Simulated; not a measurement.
# The ZnS/CdS superlattice along [001]: levels across the interface, part 2 of 2

How do the two sides of the ZnS/CdS superlattice along [001] line up? Spin–orbit coupling is left out of the bands throughout.

DFT, LDA, plane-wave PAW, scalar-relativistic; PAW set soft_1.

So far: Set-up; Relaxing the atoms; Layer-resolved bands, DOS and potential.

## Step 3: Layer-resolved bands, DOS and potential (continued)

Maxima picked by a test of local sharpness, so broad peaks and shoulders can be missing; peaks within 0.45 eV of a curve's cut are left out. Valence peaks, by row:

```csv
photon energy (eV),binding energy (eV),height (% of the maximum within 13 eV),main shell,its share (%)
21.2,7.586,80.39,Cd 4d,83.11
21.2,6.386,55.1,Zn 3d,58.15
21.2,4.286,44.12,S 3p,94.52
21.2,1.636,100,S 3p,97.58
21.2,1.186,91.76,S 3p,97.57
60,12.19,6.831,S 3s,62.37
60,7.536,100,Cd 4d,98.13
60,6.286,36.33,Zn 3d,79.55
60,1.636,5.936,S 3p,59.86
1487,12.19,18.05,S 3s,82.4
1487,7.536,100,Cd 4d,97.25
1487,6.236,47.42,Zn 3d,84.52
1487,4.286,6.238,S 3p,24.72
1487,1.636,6.549,S 3p,55.08
5415,12.19,50.67,S 3s,89.11
5415,7.536,100,Cd 4d,97.12
5415,4.286,12.09,Cd 5s,43.99
5415,2.436,6.194,S 3p,28.91
5415,1.686,6.461,S 3p,38.28
```

The planar mean, electrostatic potential oscillates, so the rows of the table below give means over windows of 1.52 Å about each position, cut where the curve ends. Its maxima inside the range that stand out by 2 % of the span (Å: eV): 0.7: -2.81, 1.7: -2.81, 3.2: -2.81, 4.2: -2.81, 5.5: -2.82, 6.6: -2.81, 9.2: -0.986, 10.7: -0.957, 12.3: -0.952, 13.7: -0.942, 15.2: -0.967, 16.6: -0.990, 18.2: -0.943, 19.7: -0.984. Its minima: 1.2: -3.02, 2.5: -4.63, 3.6: -3.02, 4.9: -4.61, 6.1: -3.02, 7.2: -4.60, 10.0: -2.69, 11.4: -2.46, 13.0: -2.67, 14.4: -2.47, 15.9: -2.64, 17.5: -2.47, 18.9: -2.69.

From the valence-band maximum. Planar mean, electrostatic potential against z; means over each step:

```csv
z (Å),"planar mean, electrostatic potential (eV)"
0.76,-3.20
2.28,-3.56
3.80,-2.95
5.32,-3.49
6.84,-3.50
8.36,-2.60
9.88,-1.84
11.40,-1.81
12.92,-1.81
14.44,-1.81
15.96,-1.81
17.48,-1.81
19.00,-1.83
20.52,-2.52
```

The intensity has structure finer than the step of the table below, so its rows give means over 1 eV, whole bins alone (the curve runs from -14.9 to 1.39 eV). Peaks (eV: height): Zn L-alpha -6.2: 99.7; S K-beta -1.6: 100.0; S K-beta, E along x -1.6: 99.9; S K-beta, E along y -1.6: 99.9; S K-beta, E along z -1.6: 100.

Shapes are the site's partial DOS without matrix elements, which overweights lines from ligand s bands. Table of intensity by emission energy less the core level's binding energy, zero at the valence-band maximum; means over each step; values in % of the unpolarised maximum:

```
emission energy less the core level's binding energy (eV)  Zn L-alpha  S K-beta  S K-beta, E along x  S K-beta, E along y  S K-beta, E along z  S L2,3
                                                      -14       0.595     0.469                0.471                0.471                0.466    5.48
                                                      -13        1.04     0.694                0.694                0.694                0.694    32.0
                                                      -12        1.63     0.899                0.896                0.896                0.906    72.4
                                                      -11        1.53      1.01                 1.02                 1.02                 1.01    11.5
                                                      -10        2.14      1.49                 1.50                 1.50                 1.47    3.11
                                                       -9        3.91      3.01                 3.01                 3.01                 3.01    1.54
                                                       -8        10.0      9.54                 9.48                 9.48                 9.65    1.59
                                                       -7        44.9      13.1                 13.6                 13.6                 12.0    3.80
                                                       -6        79.7      15.3                 16.0                 16.0                 13.8    2.92
                                                       -5        21.0      28.4                 29.3                 29.3                 26.8    2.20
                                                       -4        7.69      40.4                 40.3                 40.3                 40.5    3.87
                                                       -3        4.42      56.8                 57.0                 57.0                 56.5    2.92
                                                       -2        3.39      92.7                 92.7                 92.7                 92.6    1.93
                                                       -1        2.48      84.5                 83.1                 83.1                 87.5   0.886
                                                        0        1.25      29.0                 28.0                 28.0                 30.9   0.224
```

Recipe: projected DOS times atomic cross section and asymmetry factor (linear light, 0° from the polarisation), occupied states only, Fermi edge at 77 K, a Lorentzian width of 0.05 eV growing by 0.05 eV per eV of binding energy, and a resolution of 0.1 eV. Curves are cut 10 eV under the photon energy, above any shell that the free atom's threshold puts out of reach, or at the lower edge of the window: 11 eV at 21.2 eV, 14.9 eV at 60 eV, 14.9 eV at 1486.7 eV and 14.9 eV at 5414.7 eV. A star in tables and legends marks shells that hold the states left over by the projection (1.1 % of the filled ones), a stand-in for orbitals that the files don't project on. Matrix elements of the solid and inelastic losses aren't modelled, nor non-dipole terms, which matter above 3 keV.

Share of each shell in the spectrum's area (%), by photon energy:

| shell | 21.2 eV | 60 eV | 1486.7 eV | 5414.7 eV |
| --- | --- | --- | --- | --- |
| Zn 4s | 0.1 | 0.2 | 0.9 | 3.7 |
| Zn 3d | 8.9 | 19.1 | 22.2 | 7.4 |
| S 3s | 0.0 | 3.7 | 11.0 | 29.1 |
| S 3p | 71.8 | 6.6 | 5.7 | 3.4 |
| Cd 5s | 0.0 | 0.1 | 0.9 | 4.5 |
| Cd 4d | 18.9 | 70.3 | 59.3 | 51.5 |

Cross sections used, in Mb an electron:

```
shell  21.2 eV  60 eV  1486.7 eV  5414.7 eV
Zn 4s    0.018  0.040     4.0e-4     2.8e-5
Zn 3d     0.39   0.93     0.0011     8.0e-6
 S 3s        -   0.19     9.8e-4     4.3e-5
 S 3p      1.1   0.18     2.5e-4     3.5e-6
Cd 5s   0.0084  0.029     3.6e-4     3.2e-5
Cd 4d     0.96    2.1     0.0026     4.5e-5
```

Regions along c: ZnS middle from 2.4 to 6.3 Å, CdS middle from 13.1 to 17.1 Å.

The largest force component on a free atom is 0.002 eV/Å, so the atoms are at rest for these settings too.

## Step 4: An end member: ZnS

System of this step: ZnS. Symmetry: I-4m2, No. 119, tetragonal system. The conventional cell has a = 3.973 Å, b = 3.973 Å, c = 5.168 Å, α = 90.00°, β = 90.00°, γ = 90.00°. Nearest to Zn lie 4 S at 2.37 Å. Nearest to S lie 4 Zn at 2.37 Å. Farther neighbours and most contacts between anions are not listed.

The pure end member fixes one end of the scale.

Contents of input.yaml:

```yaml
crystal:
  lattice:
    - [3.9728794501, 0.0, 0.0]
    - [0.0, 3.9728794501, 0.0]
    - [0.0, 0.0, 5.16805]
  atoms:
    - { symbol: Zn, position: [0.0, 0.0, 0.0] }
    - { symbol: S, position: [0.5, 0.0, 0.25] }
    - { symbol: Zn, position: [0.5, 0.5, 0.5] }
    - { symbol: S, position: [0.0, 0.5, 0.75] }
kpoints:
  mp_grid: { grid: [8, 8, 6] }
scf:
  occupations: { method: fermi_dirac, width: 0.02 }
  n_extra_bands: 8
hamiltonian:
  xc: lda
  pseudopotentials: { kind: paw, paw: { folder: soft_1 }, xc_functional: pbe }
output:
  forces: true
  stress: true
  write_potential: true
  volumetric_format: []
  dos:
    projected: true
    de: 0.05
    e_range: [-30, 12]
    nscf_kmesh: { grid: [12, 12, 10] }
```

Run with:

```sh
$ dft run input.yaml --threads 4 --pin off --max-ram 11264MiB --backend cpu --events-out ev --progress --plain --runs-dir out
```

The job ended after 4.9 s (4 threads of Intel Xeon 6975P-C (Granite Rapids), shared host; peak memory 0.52 GiB; 19 s of CPU time).

This step gave:

| Quantity | Value |
| --- | --- |
| free energy | -8234.6709 eV |
| Fermi energy | 5.988 eV |
| symmetry operations | 16 |
| pressure | -6.707 GPa |
| gap on the k-mesh | 1.526 eV |
| share of occupied states in no projected shell | 0.0108 of the occupied states in the window |

From the valence-band maximum. The planar mean, electrostatic potential by z:

| z (Å) | planar mean, electrostatic potential (eV) |
| --- | --- |
| 0.00 | -4.49 |
| 0.29 | -3.53 |
| 0.43 | -2.69 |
| 0.72 | -2.01 |
| 1.00 | -2.45 |
| 1.15 | -2.69 |
| 1.44 | -2.69 |
| 1.72 | -2.19 |
| 1.87 | -2.01 |
| 2.15 | -2.69 |
| 2.44 | -4.23 |
| 2.58 | -4.49 |
| 2.87 | -3.53 |
| 3.16 | -2.12 |
| 3.30 | -2.01 |
| 3.59 | -2.45 |
| 3.88 | -2.76 |
| 4.02 | -2.69 |
| 4.31 | -2.19 |
| 4.59 | -2.12 |
| 4.74 | -2.69 |
| 5.02 | -4.23 |

Recipe: projected DOS times atomic cross section and asymmetry factor (linear light, 0° from the polarisation), occupied states only, Fermi edge at 300 K, a Lorentzian width of 0.2 eV growing by 0.05 eV per eV of binding energy, and a resolution of 0.45 eV. Curves are cut 10 eV under the photon energy, above any shell that the free atom's threshold puts out of reach, or at the lower edge of the window: 10.9 eV at 21.2 eV, 14.5 eV at 60 eV, 14.5 eV at 100 eV, 14.5 eV at 1486.7 eV and 14.5 eV at 9251.7 eV. Matrix elements of the solid and inelastic losses aren't modelled, nor non-dipole terms, which matter above 3 keV.

Share of each shell in the spectrum's area (%), by photon energy:

```csv
shell,21.2 eV,60 eV,100 eV,1486.7 eV,9251.7 eV
Zn 4s,0.1,0.6,0.4,2.9,20.0
Zn 3d,19.7,78.3,83.9,70.4,12.9
S 3s,0.0,7.6,4.4,17.5,63.0
S 3p,79.9,13.5,11.3,9.0,3.9
```

Cross sections used, in Mb an electron:

```
shell  21.2 eV  60 eV  100 eV  1486.7 eV  9251.7 eV
Zn 4s    0.018  0.040   0.026     4.0e-4     7.9e-6
Zn 3d     0.39   0.93    0.78     0.0011     8.4e-7
 S 3s        -   0.19    0.12     9.8e-4     1.0e-5
 S 3p      1.1   0.18    0.13     2.5e-4     5.0e-7
```

## Step 5: An end member: CdS

System of this step: CdS. Symmetry: I-4m2, No. 119, tetragonal system. The conventional cell has a = 3.973 Å, b = 3.973 Å, c = 6.069 Å, α = 90.00°, β = 90.00°, γ = 90.00°. Cd has 4 S at 2.50 Å nearest. Nearest to S lie 4 Cd at 2.50 Å. Farther neighbours and most contacts between anions are not listed.

input.yaml, the sections that differ from step 4:

```yaml
crystal:
  lattice:
    - [3.9728794501, 0.0, 0.0]
    - [0.0, 3.9728794501, 0.0]
    - [0.0, 0.0, 6.06895]
  atoms:
    - { symbol: Cd, position: [0.0, 0.0, 0.0] }
    - { symbol: S, position: [0.5, 0.0, 0.25] }
    - { symbol: Cd, position: [0.5, 0.5, 0.5] }
    - { symbol: S, position: [0.0, 0.5, 0.75] }
output:
  forces: true
  stress: true
  write_potential: true
  volumetric_format: []
  dos:
    projected: true
    de: 0.05
    e_range: [-30, 12]
    nscf_kmesh: { grid: [12, 12, 8] }
# kpoints, scf, hamiltonian: as in step 4
```

The job ended after 6.4 s (4 threads; peak memory 0.57 GiB; 24 s of CPU time).

Numbers from this step:

```
free energy                                    : -17977.3761 eV
Fermi energy                                   : 7.648 eV
pressure                                       : -0.4651 GPa
gap on the k-mesh                              : 0.8373 eV
share of occupied states in no projected shell : 0.0114 of the occupied states in the window
```

From the valence-band maximum. Planar mean, electrostatic potential against z:

```csv
z (Å),"planar mean, electrostatic potential (eV)"
0.00,-2.70
0.13,-2.57
0.27,-2.20
0.54,-1.22
0.67,-0.835
0.81,-0.768
0.94,-1.07
1.08,-1.59
1.35,-2.34
1.48,-2.42
1.62,-2.39
1.75,-2.24
1.89,-1.86
2.02,-1.31
2.29,-0.753
2.43,-1.000
2.56,-1.46
2.70,-1.97
2.83,-2.41
3.10,-2.67
3.24,-2.41
3.37,-1.97
3.51,-1.46
3.64,-1.000
3.91,-0.878
4.05,-1.31
4.18,-1.86
4.32,-2.24
4.45,-2.39
4.59,-2.42
4.86,-2.08
4.99,-1.59
5.12,-1.07
5.26,-0.768
5.39,-0.835
5.66,-1.72
5.80,-2.20
5.93,-2.57
```

The spectra weight each projected shell by its atomic cross section (Dirac–Hartree–Slater) and angular factor, for unpolarised light with the analyser at 60° from the beam. Broadening, on top of any smearing of the DOS itself: a Gaussian of 0.45 eV and a Lorentzian of 0.05 eV plus 0 times the binding energy (full widths), Fermi edge at 300 K. Curves are cut 10 eV under the photon energy, above any shell that the free atom's threshold puts out of reach, or at the lower edge of the window: 11.1 eV at 21.2 eV, 14.2 eV at 40.8 eV, 14.2 eV at 400 eV, 14.2 eV at 1486.7 eV and 14.2 eV at 9251.7 eV. Dipole terms alone, which is rough above 3 keV; no background, satellites or final-state effects.

Share of each shell in the spectrum's area (%), by photon energy:

```csv
shell,21.2 eV,40.8 eV,400 eV,1486.7 eV,9251.7 eV
Cd 5s,0.0,0.1,0.5,1.0,9.1
Cd 4d,60.1,96.9,84.7,87.9,66.4
S 3s,0.0,1.2,5.1,6.5,21.4
S 3p,39.7,1.9,9.6,4.5,2.7
```

Cross sections used, in Mb an electron:

```
shell  21.2 eV  40.8 eV  400 eV  1486.7 eV  9251.7 eV
Cd 5s   0.0084    0.029  0.0032     3.6e-4     1.0e-5
Cd 4d     0.96      3.6   0.043     0.0026     6.4e-6
 S 3s        -     0.21   0.013     9.8e-4     1.0e-5
 S 3p      1.1     0.14  0.0092     2.5e-4     5.0e-7
```

## Step 6: Summary of results

What this shows: No offset is given: the bulk runs kept a spacing along [001] that differs by 5.9 % from that of the relaxed layers, so they aren't the layers' strain state. A full set of core levels wasn't obtained in this session. At 21.2 eV the valence spectrum has its highest listed peaks within 10.6 eV at 1.2 eV (S 3p), 1.6 eV (S 3p), 4.3 eV (S 3p), 6.4 eV (Zn 3d) and 7.6 eV (Cd 4d). At 1486.7 eV the valence spectrum has its highest listed peaks within 13 eV at 6.2 eV (Zn 3d) and 7.5 eV (Cd 4d). The shell named is the one with most of the intensity, cross sections included, not always the one with most states there. In the main run, from 1486.7 eV towards hard X-rays the S 3s share grows by 18 points, as its cross section falls more slowly with photon energy than those of the shells it gains on. Semilocal functionals put filled localised shells such as Zn 3d too near the top of the filled states. Spin–orbit coupling is left out, which matters for the heavy atoms here.

[Logs are printed without paths, hosts, clocks, repeated set-up lines and the standing remarks that a program may print on its own settings, such as how far it seeks lower states.]

[Hosts, paths, dates, database ids (printed as entryN), source tags and the programs' standing remarks are cut or masked in the printed files.]

[Maps of the electrostatic potential energy from the program leave out the sawtooth potential of an applied field or a dipole correction, so their vacuum need not be flat; work functions include it.]
